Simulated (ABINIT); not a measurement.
# A GW chain in ABINIT: MgO (P6_3/mmc)

How does a plane-wave GW calculation on MgO (P6_3/mmc) run from the first input to the gap?

Calculated with ABINIT 10.8.3; LDA and many-body steps on it, plane waves.

**1. The structure**

It takes space group P6_3/mmc (No. 194, hexagonal). Conventional cell: a = 3.486 Å, b = 3.486 Å, c = 4.178 Å, α = 90.00°, β = 90.00°, γ = 120.00°. Nearest to Mg lie 5 O at 2.01 to 2.09 Å. Nearest to O lie 5 Mg at 2.01 to 2.09 Å. Farther neighbours and most contacts between anions are not listed.

The cell and positions are those that the Materials Project relaxed with its own functionals (PBE, PBE+U or r2SCAN), kept fixed. This is not the form that MgO usually takes at ambient conditions.

**2. Ground state**

This step: ABINIT 10.8.3; DFT, LDA, plane waves, norm-conserving pseudopotentials.

The ground-state density comes first.

Input file run.abi:

```
acell 3*1.0 Angstrom
rprim 
  3.486377862706 0.000000000024 0.000000000000
  -1.743188931373 3.019291796283 0.000000000000
  0.000000000000 0.000000000000 4.178041220000
ntypat 2
znucl 12 8
natom 4
typat 1 1 2 2
xred 
  0.666666666667 0.333333333333 0.750000000000
  0.333333333333 0.666666666667 0.250000000000
  0.666666666667 0.333333333333 0.250000000000
  0.333333333333 0.666666666667 0.750000000000
pp_dirpath "pseudos"
pseudos "Mg.upf, O.upf"
ecut 38
ngkpt 6 6 6
nshiftk 1
shiftk 0 0 0
kptopt 1
chksymbreak 0
nband 22
occopt 1
tolvrs 1e-10
nstep 60
prtwf 0
optforces 0
optstress 0
indata_prefix "in"
outdata_prefix "out"
tmpdata_prefix "tmp"
```

On the command line:

```console
$ OMP_NUM_THREADS=1 mpirun -n 4 abinit run.abi > log
```

Numbers of over 12 decimals in the logs are rounded to 6 here.

Log:

```text
.Version 10.8.3 of ABINIT. v10.8.2 released Aug 2026.

 Symmetries : space group P6_3/m m c (#194); Bravais hP (primitive hexag.)
================================================================================
 Values of the parameters that define the memory need of the present run
     intxc =       0    ionmov =       0      iscf =       7    lmnmax =       5
     lnmax =       5     mgfft =      45  mpssoang =       3    mqgrid =    3001
     natom =       4  nloc_mem =       1    nspden =       1   nspinor =       1
    nsppol =       1      nsym =      24    n1xccc =    2501    ntypat =       2
    occopt =       1   xclevel =       1
-    mband =          22        mffmem =           1         mkmem =           7
       mpw =        3336          nfft =       72000          nkpt =          28
================================================================================
  Rough estimation (10% accuracy) of disk space for files :
================================================================================

--------------------------------------------------------------------------------
------------- Echo of variables that govern the present computation ------------
--------------------------------------------------------------------------------
 -outvars: echo values of preprocessed input variables --------
            acell      1.8897261259E+00  1.8897261259E+00  1.8897261259E+00 Bohr

      chksymbreak           0
             ecut      3.80000000E+01 Hartree
-          fftalg         312

              ixc       -1012
              kpt      0.00000000E+00  0.00000000E+00  0.00000000E+00
                       1.66666667E-01  0.00000000E+00  0.00000000E+00
                       3.33333333E-01  0.00000000E+00  0.00000000E+00
                       5.00000000E-01  0.00000000E+00  0.00000000E+00
                       1.66666667E-01  1.66666667E-01  0.00000000E+00
                       3.33333333E-01  1.66666667E-01  0.00000000E+00
                       3.33333333E-01  3.33333333E-01  0.00000000E+00
                       0.00000000E+00  0.00000000E+00  1.66666667E-01
                       1.66666667E-01  0.00000000E+00  1.66666667E-01
   [... 17 further rows ...]
                       3.33333333E-01  1.66666667E-01  5.00000000E-01
                       3.33333333E-01  3.33333333E-01  5.00000000E-01
         kptrlatt        6    0    0      0    6    0      0    0    6
          kptrlen      3.95297960E+01
P           mkmem           7
            natom           4
            nband          22
            ngfft          40      40      45
             nkpt          28
            nstep          60
             nsym          24
           ntypat           2
              occ      2.000000  2.000000  2.000000  2.000000  2.000000  2.000000
                       2.000000  2.000000  2.000000  2.000000  2.000000  2.000000
                       2.000000  2.000000  2.000000  2.000000  0.000000  0.000000
                       0.000000  0.000000  0.000000  0.000000
        optforces           0
        optstress           0
            prtwf           0
            rprim      3.4863778627E+00  2.4000000000E-11  0.0000000000E+00
[...]
spgroup         194

           tolvrs      1.00000000E-10

             xred      6.6666666667E-01  3.3333333333E-01  7.5000000000E-01
[...]
znucl       12.00000    8.00000

================================================================================

 chkinp: Checking input parameters for consistency.

================================================================================
== DATASET  1 ==================================================================
-   mpi_nproc: 4, omp_nthreads: 1 (-1 if OMP is not activated)

--- !DatasetInfo
iteration_state: {dtset: 1, }
dimensions: {natom: 4, nkpt: 28, mband: 22, nsppol: 1, nspinor: 1, nspden: 1, mpw: 3336, }
cutoff_energies: {ecut:  38.0, pawecutdg:  -1.0, }
electrons: {nelect:   3.20000000E+01, charge:   0.00000000E+00, occopt:   1.00000000E+00, tsmear:   1.00000000E-02, }

 Real(R)+Recip(G) space primitive vectors, cartesian coordinates (Bohr,Bohr^-1):
 R(1)=  6.5882993  0.0000000  0.0000000  G(1)=  0.1517842  0.0876327  0.0000000
 R(2)= -3.2941497  5.7056346  0.0000000  G(2)=  0.0000000  0.1752653  0.0000000
 R(3)=  0.0000000  0.0000000  7.8953536  G(3)=  0.0000000  0.0000000  0.1266568
 Unit cell volume ucvol=  2.9678973E+02 bohr^3
 Angles (23,13,12)=  9.00000000E+01  9.00000000E+01  1.20000000E+02 degrees

 getcut: wavevector=  0.0000  0.0000  0.0000  ngfft=  40  40  45
         ecut(hartree)=     38.000   => boxcut(ratio)=   2.00828

--- Pseudopotential description ------------------------------------------------
- Mg Generated using ONCVPSP code by D. R. Hamann
- 12.00000  10.00000  180309                  znucl, zion, pspdat
12 -1012 1 -1 1510                            pspcod,pspxc,lmax,lloc,mmax
     nproj     2     2     0
  pspatm : epsatm=    9.23542517
         --- l  ekb(1:nproj) -->
[...]
pspatm: atomic psp has been read  and splines computed

- O Generated using ONCVPSP code by D. R. Hamann
-  8.00000   6.00000  201201                  znucl, zion, pspdat
12 -1012 2 -1 926                             pspcod,pspxc,lmax,lloc,mmax
     nproj     2     2     1
  pspatm : epsatm=    6.27558587
         --- l  ekb(1:nproj) -->
[...]
2   -1.033686
 pspatm: atomic psp has been read  and splines computed

   9.92704707E+02                                ecore*ucvol(ha*bohr**3)
--------------------------------------------------------------------------------

_setup2: Arith. and geom. avg. npw (full set) are    3321.384    3321.368

================================================================================

--- !BeginCycle
iteration_state: {dtset: 1, }
solver: {iscf: 7, nstep: 60, nline: 4, wfoptalg: 0, }
tolerances: {tolvrs: 1.00E-10, }

     iter   Etot(hartree)      deltaE(h)  residm     vres2
 ETOT  1  -151.49857675018    -1.515E+02 1.060E-01 9.478E+02
 ETOT  2  -151.50180768647    -3.231E-03 5.146E-02 9.898E+02
 ETOT  3  -151.81747876743    -3.157E-01 7.998E-03 1.834E+01
 ETOT  4  -151.82233283943    -4.854E-03 1.937E-03 6.119E-01
 ETOT  5  -151.82248406095    -1.512E-04 2.316E-03 4.100E-02
 ETOT  6  -151.82249328534    -9.224E-06 6.542E-04 8.436E-04
 ETOT  7  -151.82249351366    -2.283E-07 3.566E-04 1.675E-05
 ETOT  8  -151.82249351790    -4.244E-09 2.126E-04 2.890E-08
 ETOT  9  -151.82249351793    -2.015E-11 7.849E-05 1.991E-10
 ETOT 10  -151.82249351792     3.752E-12 1.423E-04 1.047E-12

 At SCF step   10       vres2   =  1.05E-12 < tolvrs=  1.00E-10 =>converged.

--- !ResultsGS
iteration_state: {dtset: 1, }
comment   : Summary of ground state results
lattice_vectors:
- [  6.5882993,   0.0000000,   0.0000000, ]
- [ -3.2941497,   5.7056346,   0.0000000, ]
- [  0.0000000,   0.0000000,   7.8953536, ]
lattice_lengths: [   6.58830,    6.58830,    7.89535, ]
lattice_angles: [ 90.000,  90.000, 120.000, ] # degrees, (23, 13, 12)
lattice_volume:   2.9678973E+02
convergence: {deltae:  3.752E-12, res2:  1.047E-12, residm:  1.423E-04, diffor:  0.000E+00, }
etotal    :  -1.51822494E+02
entropy   :   0.00000000E+00
fermie    :   1.07305311E-01
cartesian_stress_tensor: null
pressure_GPa: null
xred      :
- [  6.6667E-01,   3.3333E-01,   7.5000E-01, Mg]
- [  3.3333E-01,   6.6667E-01,   2.5000E-01, Mg]
- [  6.6667E-01,   3.3333E-01,   2.5000E-01,  O]
- [  3.3333E-01,   6.6667E-01,   7.5000E-01,  O]
cartesian_forces: null
force_length_stats: {min: null, max: null, mean: null, }

 Integrated electronic density in atomic spheres:
 ------------------------------------------------
 Atom  Sphere_radius  Integrated_density
[...]
4        2.00000          6.27526816
================================================================================

 ----iterations are completed or convergence reached----

 Mean square residual over all n,k,spin=   40.189E-08; max=  14.226E-05
 reduced coordinates (array xred) for    4 atoms
       0.666666666667      0.333333333333      0.750000000000
       0.333333333333      0.666666666667      0.250000000000
       0.666666666667      0.333333333333      0.250000000000
       0.333333333333      0.666666666667      0.750000000000
 rms dE/dt=  0.0000E+00; max dE/dt=  0.0000E+00; dE/dt below (all hartree)
    1       0.000000000000      0.000000000000      0.000000000000
    2       0.000000000000      0.000000000000      0.000000000000
    3       0.000000000000      0.000000000000      0.000000000000
    4       0.000000000000      0.000000000000      0.000000000000

 cartesian coordinates (angstrom) at end:
    1      1.743189     1.006431     3.133531
    2     -1.333e-11     2.012861     1.044510
    3      1.743189     1.006431     1.044510
    4     -1.333e-11     2.012861     3.133531
 length scales=  1.889726125908  1.889726125908  1.889726125908 bohr
              =  1.000000000000  1.000000000000  1.000000000000 angstroms
 prteigrs : about to open file out_EIG
 Fermi (or HOMO) energy (hartree) =   0.10731   Average Vxc (hartree)=  -0.40101
 Eigenvalues (hartree) for nkpt=  28  k points:
 kpt#   1, nband= 22, wtk=  0.00463, kpt=  0.0000  0.0000  0.0000 (reduced coord)
  -2.51969   -2.51919   -1.32457   -1.32385   -1.32385   -1.32282   -1.32282   -1.32170
  -0.50254   -0.44847   -0.02726    0.04350    0.04350    0.07801    0.07801    0.10731
   0.23102    0.44784    0.55092    0.55979    0.55979    0.67389
 prteigrs : prtvol=0 or 1, do not print more k-points.

--- !EnergyTerms
iteration_state     : {dtset: 1, }
comment             : Components of total free energy in Hartree
kinetic             :  9.02558112140112E+01
hartree             :  4.82316956968538E+01
xc                  : -2.38486793522920E+01
Ewald energy        : -8.55100303193723E+01
psp_core            :  3.34480817719619E+00
local_psp           : -1.42448212667399E+02
non_local_psp       : -4.18478862669187E+01
total_energy        : -1.51822493517921E+02
total_energy_eV     : -4.13130051194410E+03
band_energy         : -2.74012727464358E+01

== END DATASET(S) ==============================================================
================================================================================

 -outvars: echo values of variables after computation  --------
           etotal     -1.5182249352E+02
            nband          22
             nkpt          28
          spgroup         194
 [... the other variables as echoed above ...]

 Calculation completed.
```

Elapsed: 19 s, on 4 MPI ranks of Arm Neoverse V1, shared host; peak memory 0.31 GiB; 77 s of CPU time.

Numbers from this step:

| Item | Value |
| --- | --- |
| total energy | -4131.3005 eV |
| gap | 3.366 eV |
| k of the valence top | 0, 0, 0 |
| k of the conduction bottom | 0, 0, 0 |
| least direct gap | 3.366 eV |

The gap is direct, at Γ.

(Continued in part 2 of 3.)

[Paths, hosts, dates, memory and timing lines, banners, echoed tables and standing remarks are left out of the program output.]

[Logs are printed without paths, hosts, clocks, repeated set-up lines and the standing remarks that a program may print on its own settings, such as how far it seeks lower states.]

[Runs of the session that timed out or met a known fault of the program may be left out.]

[Hosts, paths, dates, database ids (printed as entryN), source tags and the programs' standing remarks are cut or masked in the printed files.]

[G0W0 gaps are taken among the corrected bands and points alone; a level outside them can change the order at an edge.]

[Where the unnamed code stands beside ABINIT at settings called matched, ABINIT's density can come from a denser mesh and the files from another edition; pairs whose starting gaps differed by over 0.03 eV were left out, so agreement reads better than it is.]
